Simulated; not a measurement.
# C_N in AlN (P6_3mc), charge +1

Wanted: the geometry of C_N at charge +1 in AlN (P6_3mc), and the states that it brings. We take a cell of 72 host atoms with 1 N taken out and 1 C put in.

Program: an electronic-structure code. Level of theory: plane-wave PAW DFT, r2SCAN; relaxation and single points of a defect supercell at fixed charge in a uniform background. Results are calculated unless marked as measured.

### Step 1. The structure

The cell holds 72 atoms: 36 Al, 35 N and 1 C. Its edges and angles: a = 9.320 Å, b = 9.320 Å, c = 9.956 Å, α = 90.0°, β = 90.0°, γ = 120.0°. It derives from AlN (space group P6_3mc). Nearest the centre at fractional (0.556, 0.444, 0.440): C35 at 0.00 Å, Al26 at 1.89 Å, Al58 at 1.89 Å, Al34 at 1.89 Å, Al33 at 1.90 Å, N28 at 3.07 Å, N32 at 3.07 Å, N60 at 3.07 Å. The cell carries charge +1.

Structure file:

```xyz
72
Lattice="9.3196 0.0000 0.0000 -4.6598 8.0710 0.0000 0.0000 0.0000 9.9565" Properties=species:S:1:pos:R:3 pbc="T T T"
Al    1.5533    0.8968    2.4852
Al    0.0000    1.7936    4.9743
N     1.5533    0.8968    4.3848
N     0.0000    1.7936    1.8957
Al    1.5533    0.8968    7.4634
Al    0.0000    1.7936    9.9525
N     1.5533    0.8968    9.3631
N     0.0000    1.7936    6.8739
Al    0.0000    3.5871    2.4852
Al   -1.5533    4.4839    4.9743
N     0.0000    3.5871    4.3848
N    -1.5533    4.4839    1.8957
Al    0.0000    3.5871    7.4634
Al   -1.5533    4.4839    9.9525
N     0.0000    3.5871    9.3631
N    -1.5533    4.4839    6.8739
Al   -1.5533    6.2774    2.4852
Al   -3.1065    7.1742    4.9743
N    -1.5533    6.2774    4.3848
N    -3.1065    7.1742    1.8957
Al   -1.5533    6.2774    7.4634
Al   -3.1065    7.1742    9.9525
N    -1.5533    6.2774    9.3631
N    -3.1065    7.1742    6.8739
Al    4.6598    0.8968    2.4852
Al    3.1065    1.7936    4.9743
N     4.6598    0.8968    4.3848
N     3.1065    1.7936    1.8957
Al    4.6598    0.8968    7.4634
Al    3.1065    1.7936    9.9525
N     4.6598    0.8968    9.3631
N     3.1065    1.7936    6.8739
Al    3.1065    3.5871    2.4852
Al    1.5533    4.4839    4.9743
C     3.1065    3.5871    4.3848
N     1.5533    4.4839    1.8957
Al    3.1065    3.5871    7.4634
Al    1.5533    4.4839    9.9525
N     3.1065    3.5871    9.3631
N     1.5533    4.4839    6.8739
Al    1.5533    6.2774    2.4852
Al    0.0000    7.1742    4.9743
N     1.5533    6.2774    4.3848
N     0.0000    7.1742    1.8957
Al    1.5533    6.2774    7.4634
Al    0.0000    7.1742    9.9525
N     1.5533    6.2774    9.3631
N     0.0000    7.1742    6.8739
Al    7.7663    0.8968    2.4852
Al    6.2130    1.7936    4.9743
N     7.7663    0.8968    4.3848
N     6.2130    1.7936    1.8957
Al    7.7663    0.8968    7.4634
Al    6.2130    1.7936    9.9525
N     7.7663    0.8968    9.3631
N     6.2130    1.7936    6.8739
Al    6.2130    3.5871    2.4852
Al    4.6598    4.4839    4.9743
N     6.2130    3.5871    4.3848
N     4.6598    4.4839    1.8957
Al    6.2130    3.5871    7.4634
Al    4.6598    4.4839    9.9525
N     6.2130    3.5871    9.3631
N     4.6598    4.4839    6.8739
Al    4.6598    6.2774    2.4852
Al    3.1065    7.1742    4.9743
N     4.6598    6.2774    4.3848
N     3.1065    7.1742    1.8957
Al    4.6598    6.2774    7.4634
Al    3.1065    7.1742    9.9525
N     4.6598    6.2774    9.3631
N     3.1065    7.1742    6.8739
```

The host's dielectric constants go in as inputs: (4.49, 4.49, 4.72) for the electrons alone, (8.15, 8.15, 9.65) with the ions, computed on the host (DFPT, PBEsol, on the r2SCAN cell), and a cell off the functional's own equilibrium shifts the ionic part.

The cell's shortest repeat is 9.3 Å.

### Step 2. Relaxation, r2SCAN

Random displacements of about 0.05 Å break the site symmetry at the start, so that the relaxation can reach a distorted minimum if there is one. Forces are taken at one point at (¼, ¼, ¼). The cell holds 1 electron fewer than the neutral one, with a uniform background that keeps it neutral on the whole.

Input file qp1.relax/input.yaml:

```yaml
crystal:
  lattice:
    - [9.31956554, 9.0e-08, 0.0]
    - [-4.65978284, 8.07098046, 0.0]
    - [0.0, 0.0, 9.95647772]
  atoms:
    - { symbol: Al, position: [0.22222222, 0.11111111, 0.24960167] }
    - { symbol: Al, position: [0.11111111, 0.22222222, 0.49960167] }
    - { symbol: "N", position: [0.22222222, 0.11111111, 0.44039833] }
    - { symbol: "N", position: [0.11111111, 0.22222222, 0.19039833] }
    - { symbol: Al, position: [0.22222222, 0.11111111, 0.74960167] }
    - { symbol: Al, position: [0.11111111, 0.22222222, 0.99960167] }
    - { symbol: "N", position: [0.22222222, 0.11111111, 0.94039833] }
    - { symbol: "N", position: [0.11111111, 0.22222222, 0.69039833] }
    - { symbol: Al, position: [0.22222222, 0.44444444, 0.24960167] }
    - { symbol: Al, position: [0.11111111, 0.55555556, 0.49960167] }
    - { symbol: "N", position: [0.22222222, 0.44444444, 0.44039833] }
    - { symbol: "N", position: [0.11111111, 0.55555556, 0.19039833] }
    - { symbol: Al, position: [0.22222222, 0.44444444, 0.74960167] }
    - { symbol: Al, position: [0.11111111, 0.55555556, 0.99960167] }
    - { symbol: "N", position: [0.22222222, 0.44444444, 0.94039833] }
    - { symbol: "N", position: [0.11111111, 0.55555556, 0.69039833] }
    - { symbol: Al, position: [0.22222222, 0.77777778, 0.24960167] }
    - { symbol: Al, position: [0.11111111, 0.88888889, 0.49960167] }
    - { symbol: "N", position: [0.22222222, 0.77777778, 0.44039833] }
    - { symbol: "N", position: [0.11111111, 0.88888889, 0.19039833] }
    - { symbol: Al, position: [0.22222222, 0.77777778, 0.74960167] }
    - { symbol: Al, position: [0.11111111, 0.88888889, 0.99960167] }
    - { symbol: "N", position: [0.22222222, 0.77777778, 0.94039833] }
    - { symbol: "N", position: [0.11111111, 0.88888889, 0.69039833] }
    - { symbol: Al, position: [0.55555556, 0.11111111, 0.24960167] }
    - { symbol: Al, position: [0.44444444, 0.22222222, 0.49960167] }
    - { symbol: "N", position: [0.55555556, 0.11111111, 0.44039833] }
    - { symbol: "N", position: [0.44444444, 0.22222222, 0.19039833] }
    - { symbol: Al, position: [0.55555556, 0.11111111, 0.74960167] }
    - { symbol: Al, position: [0.44444444, 0.22222222, 0.99960167] }
    - { symbol: "N", position: [0.55555556, 0.11111111, 0.94039833] }
    - { symbol: "N", position: [0.44444444, 0.22222222, 0.69039833] }
    - { symbol: Al, position: [0.55555556, 0.44444444, 0.24960167] }
    - { symbol: Al, position: [0.44444444, 0.55555556, 0.49960167] }
    - { symbol: C, position: [0.55555556, 0.44444444, 0.44039833] }
    - { symbol: "N", position: [0.44444444, 0.55555556, 0.19039833] }
    - { symbol: Al, position: [0.55555556, 0.44444444, 0.74960167] }
    - { symbol: Al, position: [0.44444444, 0.55555556, 0.99960167] }
    - { symbol: "N", position: [0.55555556, 0.44444444, 0.94039833] }
    - { symbol: "N", position: [0.44444444, 0.55555556, 0.69039833] }
    - { symbol: Al, position: [0.55555556, 0.77777778, 0.24960167] }
    - { symbol: Al, position: [0.44444444, 0.88888889, 0.49960167] }
    - { symbol: "N", position: [0.55555556, 0.77777778, 0.44039833] }
    - { symbol: "N", position: [0.44444444, 0.88888889, 0.19039833] }
    - { symbol: Al, position: [0.55555556, 0.77777778, 0.74960167] }
    - { symbol: Al, position: [0.44444444, 0.88888889, 0.99960167] }
    - { symbol: "N", position: [0.55555556, 0.77777778, 0.94039833] }
    - { symbol: "N", position: [0.44444444, 0.88888889, 0.69039833] }
    - { symbol: Al, position: [0.88888889, 0.11111111, 0.24960167] }
    - { symbol: Al, position: [0.77777778, 0.22222222, 0.49960167] }
    - { symbol: "N", position: [0.88888889, 0.11111111, 0.44039833] }
    - { symbol: "N", position: [0.77777778, 0.22222222, 0.19039833] }
    - { symbol: Al, position: [0.88888889, 0.11111111, 0.74960167] }
    - { symbol: Al, position: [0.77777778, 0.22222222, 0.99960167] }
    - { symbol: "N", position: [0.88888889, 0.11111111, 0.94039833] }
    - { symbol: "N", position: [0.77777778, 0.22222222, 0.69039833] }
    - { symbol: Al, position: [0.88888889, 0.44444444, 0.24960167] }
    - { symbol: Al, position: [0.77777778, 0.55555556, 0.49960167] }
    - { symbol: "N", position: [0.88888889, 0.44444444, 0.44039833] }
    - { symbol: "N", position: [0.77777778, 0.55555556, 0.19039833] }
    - { symbol: Al, position: [0.88888889, 0.44444444, 0.74960167] }
    - { symbol: Al, position: [0.77777778, 0.55555556, 0.99960167] }
    - { symbol: "N", position: [0.88888889, 0.44444444, 0.94039833] }
    - { symbol: "N", position: [0.77777778, 0.55555556, 0.69039833] }
    - { symbol: Al, position: [0.88888889, 0.77777778, 0.24960167] }
    - { symbol: Al, position: [0.77777778, 0.88888889, 0.49960167] }
    - { symbol: "N", position: [0.88888889, 0.77777778, 0.44039833] }
    - { symbol: "N", position: [0.77777778, 0.88888889, 0.19039833] }
    - { symbol: Al, position: [0.88888889, 0.77777778, 0.74960167] }
    - { symbol: Al, position: [0.77777778, 0.88888889, 0.99960167] }
    - { symbol: "N", position: [0.88888889, 0.77777778, 0.94039833] }
    - { symbol: "N", position: [0.77777778, 0.88888889, 0.69039833] }
  host:
    repeats: [3, 3, 2]
    atoms:
      - { symbol: Al, position: [0.66666667, 0.33333333, 0.49920333] }
      - { symbol: Al, position: [0.33333333, 0.66666667, 0.99920333] }
      - { symbol: "N", position: [0.66666667, 0.33333333, 0.88079667] }
      - { symbol: "N", position: [0.33333333, 0.66666667, 0.38079667] }
total_charge: 1
basis:
  ecutwfc: 500
  xc_grid: 2
hamiltonian:
  xc: r2scan
  pseudopotentials: { kind: paw, paw: { folder: soft_1 } }
kpoints:
  mp_grid: { grid: [1, 1, 1], shift: [0.25, 0.25, 0.25] }
scf:
  occupations: { method: fixed }
  max_iter: 80
output:
  forces: true
  charged_corrections:
    epsilon: [4.49, 4.49, 4.72]
    static_epsilon: [8.15, 8.15, 9.65]
    defect_position: [0.555556, 0.444444, 0.440398]
relax:
  f_tol: 0.02
  max_steps: 80
  random_displacement: { amplitude: 0.05, seed: 5748 }
checkpoint:
  write: "../qp1.relax.run"
  compress: false
  write_wavefunctions: true
  write_every: 100000
```

On the command line:

```console
$ dft run input.yaml --threads 4 --pin off --max-ram 7536MiB --backend cpu --events-out ev --progress --plain --runs-dir out
```

Numbers of over 12 decimals in the logs are rounded to 6 here.

The log of the run:

```text
[... repeated set-up lines and file paths are left out, and long positions are rounded to six places ...]
Engine: dft, x86_64-unknown-linux-gnu
Pseudopotentials: kind: paw
Pseudopotential: Al, paw, valence charge 3, recommended cutoff 500 eV (meta_gga), soft_1/Al.paw
Pseudopotential: N, paw, valence charge 5, recommended cutoff 500 eV (meta_gga), soft_1/N.paw
Pseudopotential: C, paw, valence charge 4, recommended cutoff 500 eV (meta_gga), soft_1/C.paw
Functional definition: r2SCAN
  parameter k0 = 0.174
  parameter k1 = 0.065
  parameter a1 = 4.9479
  exchange = r2scan_x(k0 = k0, k1 = k1, a1 = a1)
  correlation = r2scan_c
Crystal: 72 atoms, lattice volume = 748.907 Å³
Basis set: ecut = 500 eV, 18913 PW (Γ), exchange–correlation on 144×144×150 points (8 copies of the dense FFT grid, shifted against one another)
Bands: 215, of which v1, the nominal top of the filled ones, is band 143 counted from 1 (142 counted from 0)
Symmetry: 1 space group operations
k-points: 1
Non-local potential: Al, projectors of the file, l = 0: 2, l = 1: 2, l = 2: 1
Non-local potential: N, projectors of the file, l = 0: 2, l = 1: 2, l = 2: 1
Non-local potential: C, projectors of the file, l = 0: 2, l = 1: 2, l = 2: 1
PAW form: soft (Blöchl's): semilocal exchange-correlation on the pseudo side does not see the compensation charge
PAW frozen core: Al, regenerated for the run's functional (the file was generated under x = pbe(κ = 0.804, μ = 0.219515), c = pbe(β = 0.066725))
PAW frozen core: N, regenerated for the run's functional (the file was generated under x = pbe(κ = 0.804, μ = 0.219515), c = pbe(β = 0.066725))
PAW frozen core: C, regenerated for the run's functional (the file was generated under x = pbe(κ = 0.804, μ = 0.219515), c = pbe(β = 0.066725))
PAW one-centre angular grid: Al, 302 points (default); XC on 160 Gauss nodes
PAW one-centre angular grid: N, 302 points (default); XC on 160 Gauss nodes
PAW one-centre angular grid: C, 302 points (default); XC on 219 of its mesh's 2255 points in the sphere
Initial density: superposition of atomic densities (chi_scale 0.1, normalization cell, long waves kept (reshape's long-wave potential 0.15 eV rms))
Initial wavefunctions: pseudopotential atomic-orbital guess
Functional: x = r2scan, c = r2scan; τ floored in thin density (d = 2e-4 eV/Å³)
SCF iter   1: F=—  HF=-33332.215581 eV  |F-HF|=—  |Δ(HF+E_count)|=         —  Δρ=1.37e-1  dr2=1.79e2  dr2_τ=1.95e1  ethr=3.10e-3  ⟨swp⟩=6.0  Hψ=738  notcnv=0  defer=68
preconditioner: auto → Resta (q_TF=auto, 2.324 Å⁻¹)  ε∞=3.3  [insulator: Δε(μ)=0.125 eV  Ē_g=15.166 eV  n_scr=144 (ndim 8)  ℏωp=22.9 eV  f_vac=0.000  ε∞_Penn≈3.3]
SCF iter   2: F=—  HF=-33289.269726 eV  |F-HF|=—  |Δ(HF+E_count)|=    4.29e1  Δρ=4.98e-2  dr2=1.59e1  dr2_τ=3.94e0  ethr=3.10e-3  ⟨swp⟩=4.0  Hψ=377  notcnv=0  defer=68
SCF iter   3: F=—  HF=-33293.007252 eV  |F-HF|=—  |Δ(HF+E_count)|=    3.74e0  Δρ=3.24e-2  dr2=1.05e1  dr2_τ=7.25e-1  ethr=3.10e-3  ⟨swp⟩=2.0  Hψ=335  notcnv=0  defer=68
SCF iter   4: F=—  HF=-33293.154001 eV  |F-HF|=—  |Δ(HF+E_count)|=   1.47e-1  Δρ=1.94e-2  dr2=4.43e0  dr2_τ=2.69e-1  ethr=3.10e-3  ⟨swp⟩=2.0  Hψ=335  notcnv=0  defer=68
SCF iter   5: F=—  HF=-33293.006465 eV  |F-HF|=—  |Δ(HF+E_count)|=   1.48e-1  Δρ=1.53e-2  dr2=2.23e0  dr2_τ=5.25e-2  ethr=1.55e-3  ⟨swp⟩=2.0  Hψ=226  notcnv=0  defer=69
SCF iter   6: F=—  HF=-33292.777728 eV  |F-HF|=—  |Δ(HF+E_count)|=   2.29e-1  Δρ=8.41e-3  dr2=6.77e-1  dr2_τ=9.18e-3  ethr=7.81e-4  ⟨swp⟩=2.0  Hψ=149  notcnv=0  defer=69
SCF iter   7: F=—  HF=-33292.740593 eV  |F-HF|=—  |Δ(HF+E_count)|=   3.71e-2  Δρ=1.33e-2  dr2=1.43e0  dr2_τ=3.39e-2  ethr=2.37e-4  ⟨swp⟩=2.0  Hψ=226  notcnv=0  defer=69
SCF iter   8: F=—  HF=-33292.706610 eV  |F-HF|=—  |Δ(HF+E_count)|=   3.40e-2  Δρ=6.53e-3  dr2=2.58e-1  dr2_τ=7.32e-3  ethr=2.37e-4  ⟨swp⟩=2.0  Hψ=148  notcnv=0  defer=69
SCF iter   9: F=—  HF=-33292.706931 eV  |F-HF|=—  |Δ(HF+E_count)|=   3.21e-4  Δρ=3.72e-3  dr2=1.32e-1  dr2_τ=4.67e-3  ethr=9.00e-5  ⟨swp⟩=2.0  Hψ=149  notcnv=0  defer=70
SCF iter  10: F=—  HF=-33292.702472 eV  |F-HF|=—  |Δ(HF+E_count)|=   4.46e-3  Δρ=3.04e-3  dr2=7.50e-2  dr2_τ=7.66e-4  ethr=4.62e-5  ⟨swp⟩=1.0  Hψ=147  notcnv=0  defer=70
SCF iter  11: F=—  HF=-33292.700106 eV  |F-HF|=—  |Δ(HF+E_count)|=   2.37e-3  Δρ=2.31e-3  dr2=4.23e-2  dr2_τ=4.83e-4  ethr=2.62e-5  ⟨swp⟩=1.0  Hψ=147  notcnv=0  defer=70
SCF iter  12: F=—  HF=-33292.698518 eV  |F-HF|=—  |Δ(HF+E_count)|=   1.59e-3  Δρ=9.01e-4  dr2=5.05e-3  dr2_τ=8.96e-5  ethr=1.48e-5  ⟨swp⟩=1.0  Hψ=147  notcnv=0  defer=69
SCF iter  13: F=—  HF=-33292.697832 eV  |F-HF|=—  |Δ(HF+E_count)|=   6.86e-4  Δρ=6.93e-4  dr2=3.59e-3  dr2_τ=9.52e-5  ethr=1.77e-6  ⟨swp⟩=1.0  Hψ=215  notcnv=0  defer=69
SCF iter  14: F=—  HF=-33292.697724 eV  |F-HF|=—  |Δ(HF+E_count)|=   1.08e-4  Δρ=2.35e-4  dr2=4.15e-4  dr2_τ=1.58e-5  ethr=1.25e-6  ⟨swp⟩=1.0  Hψ=147  notcnv=0  defer=69
SCF iter  15: F=—  HF=-33292.697716 eV  |F-HF|=—  |Δ(HF+E_count)|=   7.93e-6  Δρ=6.90e-5  dr2=5.93e-5  dr2_τ=3.39e-6  ethr=1.45e-7  ⟨swp⟩=1.0  Hψ=147  notcnv=0  defer=69
SCF iter  16: F=—  HF=-33292.697713 eV  |F-HF|=—  |Δ(HF+E_count)|=   2.88e-6  Δρ=6.27e-5  dr2=3.45e-5  dr2_τ=1.24e-6  ethr=2.07e-8  ⟨swp⟩=2.0  Hψ=255  notcnv=0  defer=69
[...]
relax step   5: F+E_penalty+E_count = -33295.14140229 eV  Δ(F+E_penalty+E_count) = -1.222e-2 eV  max|allowed force component| = 1.663e-1 eV/Å  Δτ_max = 0.0409 Å  (5 SCF iters, dr2 threshold 1.45e-5 eV, accepted)
relax step   6: F+E_penalty+E_count = -33295.14561518 eV  Δ(F+E_penalty+E_count) = -4.213e-3 eV  max|allowed force component| = 4.905e-2 eV/Å  Δτ_max = 0.0233 Å  (6 SCF iters, dr2 threshold 6.18e-6 eV, accepted)
relax step   7: F+E_penalty+E_count = -33295.14677221 eV  Δ(F+E_penalty+E_count) = -1.157e-3 eV  max|allowed force component| = 2.478e-2 eV/Å  Δτ_max = 0.0170 Å  (7 SCF iters, accepted)
relax step   8: F+E_penalty+E_count = -33295.14695049 eV  Δ(F+E_penalty+E_count) = -1.783e-4 eV  max|allowed force component| = 2.221e-2 eV/Å  Δτ_max = 0.0145 Å  (7 SCF iters, accepted)
relax step   9: F+E_penalty+E_count = -33295.14577943 eV  Δ(F+E_penalty+E_count) = +1.171e-3 eV  max|allowed force component| = 6.013e-2 eV/Å  Δτ_max = 0.0087 Å  (7 SCF iters, rejected (line search))
[...]
relax step  10: F+E_penalty+E_count = -33295.14718702 eV  Δ(F+E_penalty+E_count) = -2.365e-4 eV  max|allowed force component| = 1.057e-2 eV/Å  Δτ_max = 0.0042 Å  (6 SCF iters, accepted)
NSCF: frozen V_eff on 1 k-points
the band table was solved once a step of the walk had ended and its energy, with any forces and stress, was formed, with the checks that follow a solve (1176 applications of the Hamiltonian). They found nothing against the state; [...]
iter 1 solved again at ethr=1.75e-11 eV; its pass at ethr=3.10e-3 eV (dr2=5.00e-8 eV) is discarded
SCF iter   1: F=—  HF=-33295.147187 eV  |F-HF|=—  |Δ(HF+E_count)|=         —  Δρ=2.34e-6  dr2=5.00e-8  dr2_τ=6.40e-9  ethr=1.75e-11  ⟨swp⟩=1.0  Hψ=600  notcnv=0
SCF iter   2: F=-33295.147187 eV  HF=-33295.147187 eV  |F-HF|=7.13e-10  |Δ(HF+E_count)|=   2.52e-9  Δρ=9.81e-7  dr2=7.62e-9  dr2_τ=1.48e-9  ethr=1.75e-11  ⟨swp⟩=3.0  Hψ=501  notcnv=0
SCF 11 converged in 2 iterations: F = -33295.147187 eV  dr2 = 7.62e-9
NSCF: frozen V_eff on 1 k-points
the band table was solved once a step of the walk had ended and its energy, with any forces and stress, was formed, with the checks that follow a solve (797 applications of the Hamiltonian). They found nothing against the state; [...]
SCF converged after 2 iterations
Free energy (F): -33295.147187 eV
Harris-Foulkes:  -33295.147187 eV  (|F-HF|=7.13e-10)
Internal energy: -33295.147187 eV  (E = F + TS)
E sigma→0 (E₀):  -33295.147187 eV
Fermi energy:    6.957884 eV
--- Per-component energies (eV) ---
  E_band       = 406.458401
  E_kinetic    = 5620.611389
  E_local      = -7495.753437  (includes V_loc(G=0)·N_el)
  E_nonlocal   = 1560.453320
  E_hartree    = 2789.029114
  E_xc         = -3443.924316
  E_vxc        = -4209.700164  (∫ρ·V_xc dr)
  E_paw        = -21750.155468  (= ΣΔE_a)
  E_vpaw       = -871.415493  (= ΣTr[D̂ρ^β])
  E_aug_tail   = 0.000440  (compensation charges beyond the density's cutoff)
  E_vtau       = 224.204911  (kinetic-family band-sum trace: ∫τ·v_τ [+ j·A + Jᵃ·Aᵃ] dr)
  E_ewald      = -10572.184796
  E_core_change = -3.223433  (= ΣΔE_core)
  E_smearing   = -0.000000  (= −TS)
  E_closure    = 0.000000  (closes the sum)
  E_deformation_potential = 17.258501  (in the stress; not in F)
  Σ components = -33295.147187   (vs F -33295.147187, Δ=0.00e0)
--- Forces (eV/Å), atoms counted from 1 ---
  atom   1  Al     0.00077418    -0.00049163     0.00072838
  atom   2  Al    -0.00024323     0.00172666     0.00092108
  [... 23 atoms left out ...]
  atom  26  Al    -0.00001587     0.00565449    -0.00324532
  [... 1 atom left out ...]
  atom  28  N      0.00020055     0.00045697    -0.00158236
  [... 3 atoms left out ...]
  atom  32  N     -0.00043638     0.00173221    -0.00183555
  atom  33  Al    -0.00081292    -0.00181960     0.00040037
  atom  34  Al    -0.00713632     0.00401855     0.00175526
  atom  35  C      0.00175522    -0.01058353    -0.00126065
  [... 4 atoms left out ...]
  atom  40  N     -0.00095792    -0.00077585     0.00249322
  [... 17 atoms left out ...]
  atom  58  Al     0.00452834     0.00247271     0.00268200
  [... 1 atom left out ...]
  atom  60  N     -0.00039601    -0.00083857     0.00163092
  [... 3 atoms left out ...]
  atom  64  N      0.00055240    -0.00047031     0.00176218
  [... 8 atoms left out ...]
  max |Σ_I F_I| component: 2.91e-2 eV/Å
--- Charged-cell corrections in eV (Makov–Payne, q = +1.000 e, ε = [8.150, 8.150, 9.650]) ---
  F (periodic)     = -33295.147187  (uncorrected; the corrections below are reported, never added to it)
  E_corr1          = +0.262777  (monopole, q²α_M/2ε̄L, of the cell on which ε is isotropic)
  F Makov-Payne    = -33294.884410  (F + E_corr1; no measured alignment; for a localised charge, not one spread in a band: unchecked)
  no potential alignment in this run, which stands beside a crystal: run the host's input off dft write-host-input, and read the two finished runs by dft place-levels (neither reads a slab, a wire or a sheet, whose cell leaves a vacuum)
--- Band table (eV) ---
  k-point 0: bands = ["-8.7659", "-8.4746", "-8.4233", "-8.3060", [... 207 left out ...] "17.7348", "17.7498", "17.7947", "17.8479"]
--- Relaxed structure (10 steps of the walk, 9 accepted, 0 SCFs on fresh bases) ---
  F+E_penalty+E_count = -33295.14718702 eV   max|allowed force component| = 1.057e-2 eV/Å
  atoms:
    - { symbol: Al, position: [0.219461, 0.109175, 0.250111] }
    - { symbol: Al, position: [0.111101, 0.222142, 0.499258] }
    [... 23 atoms left out ...]
    - { symbol: Al, position: [0.437862, 0.208852, 0.498266] }
    [... 1 atom left out ...]
    - { symbol: N, position: [0.443657, 0.220043, 0.191229] }
    [... 3 atoms left out ...]
    - { symbol: N, position: [0.444563, 0.222056, 0.690909] }
    - { symbol: Al, position: [0.555441, 0.443580, 0.227629] }
    - { symbol: Al, position: [0.438041, 0.562171, 0.499626] }
    - { symbol: C, position: [0.555753, 0.444936, 0.461132] }
    [... 4 atoms left out ...]
    - { symbol: N, position: [0.444462, 0.555865, 0.692041] }
    [... 17 atoms left out ...]
    - { symbol: Al, position: [0.791144, 0.562284, 0.499392] }
    [... 1 atom left out ...]
    - { symbol: N, position: [0.779384, 0.556036, 0.191747] }
    [... 3 atoms left out ...]
    - { symbol: N, position: [0.778770, 0.555910, 0.691872] }
    [... 8 atoms left out ...]
```

Wall time 1.7 min (4 threads of AMD EPYC 7R13 (Zen 3), shared host); peak memory 1.7 GiB.

(Continued in part 2 of 2.)

[Logs are printed without paths, hosts, clocks, repeated set-up lines and the standing remarks that a program may print on its own settings, such as how far it seeks lower states.]

[Hosts, paths, dates, database ids (printed as entryN), source tags and the programs' standing remarks are cut or masked in the printed files.]

[A defect's name tells the site on which it was built; relaxed atoms can leave that site.]

[For some hosts the program warned that the k-mesh of the response run may be too coarse for force constants and the static dielectric constant; such warnings are not shown here.]
